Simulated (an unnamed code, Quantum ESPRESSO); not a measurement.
# H (Cmce): third-order response

Wanted: vibrational spectra of H (Cmce) from linear and non-linear response.

Program: Quantum ESPRESSO 8.0 development, patched. Level of theory: DFT LDA, scalar-relativistic, plane waves, PseudoDojo norm-conserving pseudopotentials. Results are calculated unless marked as measured.

## (1) The structure

The structure is orthorhombic, space group Cmce (No. 64). The conventional cell has a = 5.247 Å, b = 5.134 Å, c = 4.142 Å, α = 90.00°, β = 90.00°, γ = 90.00°. Nearest to H lie 1 H at 0.74 Å.

## (2) A first look

Before anything dear is run, a loose run with smearing shows whether this is a metal and how far the cell is from rest.

Contents of probe.in:

```
 &control
    calculation='scf',
    prefix='x',
    outdir='./tmp',
    pseudo_dir='./pseudo',
    tprnfor=.true.,
    tstress=.true.,
    verbosity='high',
 /
 &system
    ibrav=0,
    nat=4,
    ntyp=1,
    ecutwfc=74.0,
    occupations='smearing',
    smearing='gaussian',
    degauss=0.01,
 /
 &electrons
    conv_thr=1.0d-07,
    mixing_beta=0.7,
    electron_maxstep=100,
 /
ATOMIC_SPECIES
 H       1.0080  H.upf
CELL_PARAMETERS angstrom
     2.623481380   -2.566904820    0.000000000
     2.623481380    2.566904820    0.000000000
     0.000000000    0.000000000    4.141818000
ATOMIC_POSITIONS crystal
 H      0.953295630   0.046704370   0.068508890
 H      0.453295630   0.546704370   0.431491110
 H      0.546704370   0.453295630   0.568508890
 H      0.046704370   0.953295630   0.931491110
K_POINTS automatic
 6 6 4 0 0 0
```

Command:

```console
OMP_NUM_THREADS=1 mpirun -n 2 pw.x -nk 2 -in probe.in > probe.out
```

What it wrote:

```text
[banners, grids, parts of the stress and lines that vanish by symmetry left out]
Program PWSCF v.8.0dev
     Message from routine setup:
     using ibrav=0 with symmetry is DISCOURAGED, use correct ibrav instead
[...]
kinetic-energy cutoff     =      74.0000  Ry
     charge density cutoff     =     296.0000  Ry
     scf convergence threshold =      1.0E-07
[...]
Exchange-correlation= SLA-PW-NOGX-NOGC
                           (   1   4   0   0   0   0   0)
[...]
8 Sym. Ops., with inversion, found ( 4 have fractional translation)
[...]
(     0          1          0      )
                  (     0          0          1      )
[...]
(  0.0000000  1.0000000  0.0000000 )
                  (  0.0000000  0.0000000  1.0000000 )
[...]
(     0         -1          0      )       ( -0.5000000 )
[...]
(     0          0          1      )
[...]
(  0.0000000  1.0000000  0.0000000 )
                  (  0.0000000  0.0000000  1.0000000 )
[...]
number of k points=    39  Gaussian smearing, width (Ry)=  0.0100
[...]
End of self-consistent calculation
[...]
the Fermi energy is    -1.5834 ev
!    total energy              =      -4.55832529 Ry
[...]
convergence has been achieved in   5 iterations
[...]
atom    1 type  1   force =     0.00000000    0.02187685    0.02588094
     atom    2 type  1   force =    -0.00000000    0.02187685   -0.02588094
     atom    3 type  1   force =     0.00000000   -0.02187685    0.02588094
     atom    4 type  1   force =     0.00000000   -0.02187685   -0.02588094
[...]
Total force =     0.067777     Total SCF correction =     0.000003
[...]
total   stress  (Ry/bohr**3)                   (kbar)     P=        6.37
[...]
XML data file, charge density, pseudopotentials, collected wavefunctions

   JOB DONE.
```

It took 4.8 s on 2 MPI ranks of Intel Xeon Platinum 8375C at 2.90GHz (Ice Lake), shared host; 9.3 s of CPU time.

Numbers from this step:

```
volume per atom   : 13.95 Å³
pressure          : 0.637 GPa
gap on the k-mesh : 8.701 eV
```

A gap of 8.7 eV opens on this mesh, so the crystal is taken as an insulator; the start stands at 0.64 GPa.

## (3) Relaxation

The relaxation runs at a cutoff a fifth above that of the response, since stress converges more slowly with the basis than frequencies do. Forces and stress are brought to rest with tight thresholds.

Contents of relax.in:

```
 &control
    calculation='vc-relax',
    prefix='x',
    outdir='./tmp',
    pseudo_dir='./pseudo',
    tprnfor=.true.,
    tstress=.true.,
    forc_conv_thr=2.0d-05,
    etot_conv_thr=1.0d-07,
    nstep=40,
 /
 &system
    ibrav=0,
    nat=4,
    ntyp=1,
    ecutwfc=89,
    occupations='fixed',
    nbnd=4,
 /
 &electrons
    conv_thr=1.0d-11,
    mixing_beta=0.7,
    electron_maxstep=100,
 /
 &ions
 /
 &cell
    press_conv_thr=0.2,
 /
ATOMIC_SPECIES
 H       1.0080  H.upf
CELL_PARAMETERS angstrom
     2.623481380   -2.566904820    0.000000000
     2.623481380    2.566904820    0.000000000
     0.000000000    0.000000000    4.141818000
ATOMIC_POSITIONS crystal
 H      0.953295630   0.046704370   0.068508890
 H      0.453295630   0.546704370   0.431491110
 H      0.546704370   0.453295630   0.568508890
 H      0.046704370   0.953295630   0.931491110
K_POINTS automatic
 6 6 6 0 0 0
```

Command:

```console
OMP_NUM_THREADS=1 mpirun -n 2 pw.x -nk 2 -in relax.in > relax.out
```

What it wrote:

```text
[banners, grids, parts of the stress and lines that vanish by symmetry left out]
[banner, memory and clock lines left out]
Program PWSCF v.8.0dev

[...]
kinetic-energy cutoff     =      89.0000  Ry
     charge density cutoff     =     356.0000  Ry
     scf convergence threshold =      1.0E-11
[...]
energy convergence thresh.=      1.0E-07
     force convergence thresh. =      2.0E-05
     press convergence thresh. =      2.0E-01
     Exchange-correlation= SLA-PW-NOGX-NOGC
                           (   1   4   0   0   0   0   0)
[...]
8 Sym. Ops., with inversion, found ( 4 have fractional translation)
[...]
number of k points=    52
[...]
c_bands: 1 eigenvalues not converged on the other pools
[...]
End of self-consistent calculation
[...]
highest occupied, lowest unoccupied level (ev):    -8.2846    0.4164
!    total energy              =      -4.55836566 Ry
[...]
convergence has been achieved in   7 iterations
[...]
atom    1 type  1   force =     0.00000000    0.02187561    0.02587932
     atom    2 type  1   force =     0.00000000    0.02187561   -0.02587932
     atom    3 type  1   force =     0.00000000   -0.02187561    0.02587932
     atom    4 type  1   force =    -0.00000000   -0.02187561   -0.02587932
     Total force =     0.067773     Total SCF correction =     0.000001
[...]
total   stress  (Ry/bohr**3)                   (kbar)     P=        6.56
[...]
number of bfgs steps    =   0
[...]
CELL_PARAMETERS (angstrom)
[...]
ATOMIC_POSITIONS (crystal)
H                0.9510407598        0.0489592402        0.0718153473
H                0.4510407598        0.5489592402        0.4281846527
H                0.5489592402        0.4510407598        0.5718153473
H                0.0489592402        0.9510407598        0.9281846527
[...]
New effective cutoffs (rho, wfc):  355.78   89.16
[...]
End of self-consistent calculation
[...]
highest occupied, lowest unoccupied level (ev):    -8.0526    0.2837
!    total energy              =      -4.55959710 Ry
[...]
convergence has been achieved in   6 iterations
[...]
atom    1 type  1   force =     0.00000000   -0.00899288   -0.01066997
     atom    2 type  1   force =    -0.00000000   -0.00899288    0.01066997
     atom    3 type  1   force =     0.00000000    0.00899288   -0.01066997
     atom    4 type  1   force =     0.00000000    0.00899288    0.01066997
[...]
highest occupied, lowest unoccupied level (ev):    -6.2417    1.1765
!    total energy              =      -4.56781088 Ry
[...]
convergence has been achieved in   4 iterations
[...]
Total force =     0.003115     Total SCF correction =     0.000000
[...]
total   stress  (Ry/bohr**3)                   (kbar)     P=        1.33
[...]
number of bfgs steps    =  35
[...]
highest occupied, lowest unoccupied level (ev):    -6.2401    1.1788
!    total energy              =      -4.56781341 Ry
[...]
convergence has been achieved in   4 iterations
[...]
Total force =     0.003421     Total SCF correction =     0.000000
[...]
total   stress  (Ry/bohr**3)                   (kbar)     P=        1.49
[...]
number of bfgs steps    =  36
[...]
highest occupied, lowest unoccupied level (ev):    -6.2392    1.1808
!    total energy              =      -4.56781794 Ry
[...]
convergence has been achieved in   4 iterations
[...]
Total force =     0.003643     Total SCF correction =     0.000000
[...]
total   stress  (Ry/bohr**3)                   (kbar)     P=        1.62
[...]
number of bfgs steps    =  37
[...]
End of self-consistent calculation
[...]
highest occupied, lowest unoccupied level (ev):    -6.2396    1.1815
!    total energy              =      -4.56782517 Ry
[...]
convergence has been achieved in   4 iterations
[...]
Total force =     0.003694     Total SCF correction =     0.000000
[...]
total   stress  (Ry/bohr**3)                   (kbar)     P=        1.66
[...]
number of bfgs steps    =  38
[...]
CELL_PARAMETERS (angstrom)
[...]
ATOMIC_POSITIONS (crystal)
[...]
New effective cutoffs (rho, wfc):  620.69  155.40
[...]
End of self-consistent calculation
[...]
highest occupied, lowest unoccupied level (ev):    -6.2434    1.1794
!    total energy              =      -4.56783521 Ry
[...]
convergence has been achieved in   4 iterations
[...]
atom    3 type  1   force =    -0.00000000   -0.00124000    0.00113182
     atom    4 type  1   force =    -0.00000000   -0.00124000   -0.00113182
     Total force =     0.003358     Total SCF correction =     0.000000
[...]
total   stress  (Ry/bohr**3)                   (kbar)     P=        1.52
[...]
number of bfgs steps    =  39
[...]
End of BFGS Geometry Optimization
[...]
CELL_PARAMETERS (angstrom)
[...]
ATOMIC_POSITIONS (crystal)
[...]
H                0.5640890369        0.4359109631        0.5759951037
H                0.0640890369        0.9359109631        0.9240048963
[...]
New effective cutoffs (rho, wfc):  630.53  157.85

     XML data file, charge density, pseudopotentials, collected wavefunctions
```

Wall time 2.3 min (2 MPI ranks).

The run stopped without converging: the relaxation ran out of steps.

## (4) Relaxing the cell and atoms

The search is taken up again from its last cell, with wider thresholds.

Contents of relax.in:

```
 &control
    calculation='vc-relax',
    prefix='x',
    outdir='./tmp',
    pseudo_dir='./pseudo',
    tprnfor=.true.,
    tstress=.true.,
    forc_conv_thr=1.0d-04,
    etot_conv_thr=1.0d-06,
    nstep=40,
 /
 &system
    ibrav=0,
    nat=4,
    ntyp=1,
    ecutwfc=89,
    occupations='fixed',
    nbnd=4,
 /
 &electrons
    conv_thr=1.0d-11,
    mixing_beta=0.7,
    electron_maxstep=100,
 /
 &ions
 /
 &cell
    press_conv_thr=0.5,
 /
ATOMIC_SPECIES
 H       1.0080  H.upf
CELL_PARAMETERS angstrom
     2.001066676   -1.925512220    0.000000000
     2.001066676    1.925512220    0.000000000
     0.000000000    0.000000000    3.885949226
ATOMIC_POSITIONS crystal
 H      0.935910963   0.064089037   0.075995104
 H      0.435910963   0.564089037   0.424004896
 H      0.564089037   0.435910963   0.575995104
 H      0.064089037   0.935910963   0.924004896
K_POINTS automatic
 6 6 6 0 0 0
```

What it wrote:

```text
[banners, grids, parts of the stress and lines that vanish by symmetry left out]
[banner, memory and clock lines left out]
Program PWSCF v.8.0dev

[...]
kinetic-energy cutoff     =      89.0000  Ry
     charge density cutoff     =     356.0000  Ry
     scf convergence threshold =      1.0E-11
[...]
energy convergence thresh.=      1.0E-06
     force convergence thresh. =      1.0E-04
     press convergence thresh. =      5.0E-01
     Exchange-correlation= SLA-PW-NOGX-NOGC
                           (   1   4   0   0   0   0   0)
[...]
8 Sym. Ops., with inversion, found ( 4 have fractional translation)
[...]
number of k points=    52
[...]
End of self-consistent calculation
[...]
highest occupied, lowest unoccupied level (ev):    -6.2557    1.1703
!    total energy              =      -4.56779711 Ry
[...]
convergence has been achieved in   8 iterations
[...]
atom    1 type  1   force =     0.00000000    0.00086853    0.00067235
     atom    2 type  1   force =    -0.00000000    0.00086853   -0.00067235
     atom    3 type  1   force =     0.00000000   -0.00086853    0.00067235
     atom    4 type  1   force =     0.00000000   -0.00086853   -0.00067235
     Total force =     0.002197     Total SCF correction =     0.000001
[...]
total   stress  (Ry/bohr**3)                   (kbar)     P=        0.98
[...]
number of bfgs steps    =   0
[...]
CELL_PARAMETERS (angstrom)
[...]
ATOMIC_POSITIONS (crystal)
H                0.9357916163        0.0642083837        0.0760866625
H                0.4357916163        0.5642083837        0.4239133375
H                0.5642083837        0.4357916163        0.5760866625
H                0.0642083837        0.9357916163        0.9239133375
[...]
New effective cutoffs (rho, wfc):  355.82   88.99
[...]
End of self-consistent calculation
[...]
highest occupied, lowest unoccupied level (ev):    -6.2482    1.1642
!    total energy              =      -4.56779896 Ry
[...]
convergence has been achieved in   4 iterations
[...]
atom    1 type  1   force =     0.00000000   -0.00013574   -0.00052848
     atom    2 type  1   force =     0.00000000   -0.00013574    0.00052848
     atom    3 type  1   force =     0.00000000    0.00013574   -0.00052848
     atom    4 type  1   force =     0.00000000    0.00013574    0.00052848
     Total force =     0.001091     Total SCF correction =     0.000000
[...]
total   stress  (Ry/bohr**3)                   (kbar)     P=       -0.15
[...]
number of bfgs steps    =   1
[...]
CELL_PARAMETERS (angstrom)
[...]
ATOMIC_POSITIONS (crystal)
[...]
New effective cutoffs (rho, wfc):  355.82   88.99
[...]
End of self-consistent calculation
[...]
highest occupied, lowest unoccupied level (ev):    -6.2506    1.1656
!    total energy              =      -4.56779957 Ry
[...]
convergence has been achieved in   4 iterations
[...]
atom    1 type  1   force =     0.00000000    0.00012618   -0.00021380
     atom    2 type  1   force =    -0.00000000    0.00012618    0.00021380
     atom    3 type  1   force =    -0.00000000   -0.00012618   -0.00021380
     atom    4 type  1   force =     0.00000000   -0.00012618    0.00021380
     Total force =     0.000497     Total SCF correction =     0.000000
[...]
total   stress  (Ry/bohr**3)                   (kbar)     P=        0.14
[...]
atom    3 type  1   force =     0.00000000    0.00042809   -0.00049826
     atom    4 type  1   force =    -0.00000000    0.00042809    0.00049826
     Total force =     0.001314     Total SCF correction =     0.000000
[...]
total   stress  (Ry/bohr**3)                   (kbar)     P=       -0.19
[...]
number of bfgs steps    =  26
[...]
highest occupied, lowest unoccupied level (ev):    -6.2452    1.1680
!    total energy              =      -4.56783375 Ry
[...]
convergence has been achieved in   5 iterations
[...]
atom    1 type  1   force =     0.00000000   -0.00040550   -0.00046511
     atom    2 type  1   force =    -0.00000000   -0.00040550    0.00046511
     atom    3 type  1   force =    -0.00000000    0.00040550   -0.00046511
[...]
Total force =     0.001234     Total SCF correction =     0.000000
[...]
total   stress  (Ry/bohr**3)                   (kbar)     P=       -0.19
[...]
number of bfgs steps    =  27
[...]
highest occupied, lowest unoccupied level (ev):    -6.2454    1.1659
!    total energy              =      -4.56783501 Ry
[...]
convergence has been achieved in   6 iterations
[...]
Total force =     0.000897     Total SCF correction =     0.000000
[...]
total   stress  (Ry/bohr**3)                   (kbar)     P=       -0.16
[...]
number of bfgs steps    =  28
[...]
New effective cutoffs (rho, wfc):  356.30   89.14
[...]
highest occupied, lowest unoccupied level (ev):    -6.2517    1.1625
!    total energy              =      -4.56783590 Ry
[...]
convergence has been achieved in   6 iterations
[...]
Total force =     0.000383     Total SCF correction =     0.000000
[...]
total   stress  (Ry/bohr**3)                   (kbar)     P=       -0.09
[...]
number of bfgs steps    =  29
[...]
CELL_PARAMETERS (angstrom)
[...]
ATOMIC_POSITIONS (crystal)
[...]
New effective cutoffs (rho, wfc):  355.82   89.02
[...]
End of self-consistent calculation
[...]
highest occupied, lowest unoccupied level (ev):    -6.2568    1.1615
!    total energy              =      -4.56783610 Ry
[...]
convergence has been achieved in   5 iterations
[...]
Total force =     0.000156     Total SCF correction =     0.000000
[...]
total   stress  (Ry/bohr**3)                   (kbar)     P=       -0.05
[...]
bfgs converged in  31 scf cycles and  30 bfgs steps
[...]
End of BFGS Geometry Optimization
     Final enthalpy           =      -4.5678361023 Ry
     File ./tmp/x.bfgs deleted, as requested
[...]
CELL_PARAMETERS (angstrom)
[...]
ATOMIC_POSITIONS (crystal)
[...]
H                0.5719007532        0.4280992468        0.5687623728
H                0.0719007532        0.9280992468        0.9312376272
[...]
Final scf calculation at the relaxed structure.
[...]
kinetic-energy cutoff     =      89.0000  Ry
     charge density cutoff     =     356.0000  Ry
     scf convergence threshold =      1.0E-13
[...]
press convergence thresh. =      5.0E-01
     Exchange-correlation= SLA-PW-NOGX-NOGC
                           (   1   4   0   0   0   0   0)
[...]
8 Sym. Ops., with inversion, found ( 4 have fractional translation)
[...]
number of k points=    52
[...]
End of self-consistent calculation
[...]
highest occupied, lowest unoccupied level (ev):    -6.2568    1.1615
!    total energy              =      -4.56783614 Ry
[...]
convergence has been achieved in  10 iterations
[...]
atom    3 type  1   force =     0.00000000    0.00005410   -0.00005638
     atom    4 type  1   force =     0.00000000    0.00005410    0.00005638
     Total force =     0.000156     Total SCF correction =     0.000000
[...]
total   stress  (Ry/bohr**3)                   (kbar)     P=       -0.06
[...]
XML data file, charge density, pseudopotentials, collected wavefunctions
```

It took 53 s on 2 MPI ranks.

The steps of the relaxation (22 of 32):

| step | energy less that of the first step (eV) | largest force (eV/Å) | volume (Å³) |
| --- | --- | --- | --- |
| 1 | 0.0000 | 0.0282 | 29.95 |
| 2 | 0.0000 | 0.0140 | 29.96 |
| 4 | 0.0000 | 0.0074 | 29.96 |
| 5 | -0.0001 | 0.0105 | 29.97 |
| 7 | -0.0001 | 0.0165 | 30.00 |
| 8 | -0.0001 | 0.0189 | 30.03 |
| 10 | -0.0002 | 0.0182 | 30.12 |
| 11 | -0.0003 | 0.0095 | 30.21 |
| 13 | -0.0003 | 0.0032 | 30.27 |
| 14 | -0.0003 | 0.0039 | 30.24 |
| 16 | -0.0004 | 0.0194 | 30.09 |
| 17 | -0.0004 | 0.0213 | 30.01 |
| 19 | -0.0004 | 0.0048 | 29.91 |
| 20 | -0.0004 | 0.0029 | 29.92 |
| 22 | -0.0004 | 0.0013 | 29.92 |
| 23 | -0.0005 | 0.0037 | 29.92 |
| 25 | -0.0005 | 0.0115 | 29.91 |
| 26 | -0.0005 | 0.0158 | 29.90 |
| 28 | -0.0005 | 0.0159 | 29.92 |
| 29 | -0.0005 | 0.0115 | 29.96 |
| 31 | -0.0005 | 0.0020 | 30.04 |
| 32 | -0.0005 | 0.0020 | 30.04 |

| conventional cell, symmetrised | before | after | change |
| --- | --- | --- | --- |
| a (Å) | 4.002 | 4.002 | -0.0 % |
| b (Å) | 3.851 | 3.850 | -0.0 % |
| c (Å) | 3.886 | 3.899 | +0.3 % |
| volume (Å³/atom) | 7.49 | 7.51 | +0.3 % |

The atoms that moved most (Å, as changes of fractional coordinates times the final cell):

| atom | dx | dy | dz | length |
| --- | --- | --- | --- | --- |
| H1 | 0.000 | 0.030 | -0.028 | 0.041 |
| H2 | 0.000 | 0.030 | 0.028 | 0.041 |
| H4 | 0.000 | -0.030 | 0.028 | 0.041 |
| H3 | 0.000 | -0.030 | -0.028 | 0.041 |

The last row of the table of steps is pw.x's closing run on a basis chosen anew for the final cell, so its energy can jump.

Numbers from this step:

```yaml
volume_per_atom: 7.509 Å³
pressure: -0.005333 GPa
gap_on_the_k_mesh: 7.418 eV
```

The volume changes by +0.3 % from the cell with which this run began.

(Continued in part 2 of 3.)

[Host names and launcher messages were left out of these logs when they were recorded.]

[Logs are printed without paths, hosts, clocks, repeated set-up lines and the standing remarks that a program may print on its own settings, such as how far it seeks lower states.]

[Hosts, paths, dates, database ids (printed as entryN), source tags and the programs' standing remarks are cut or masked in the printed files.]
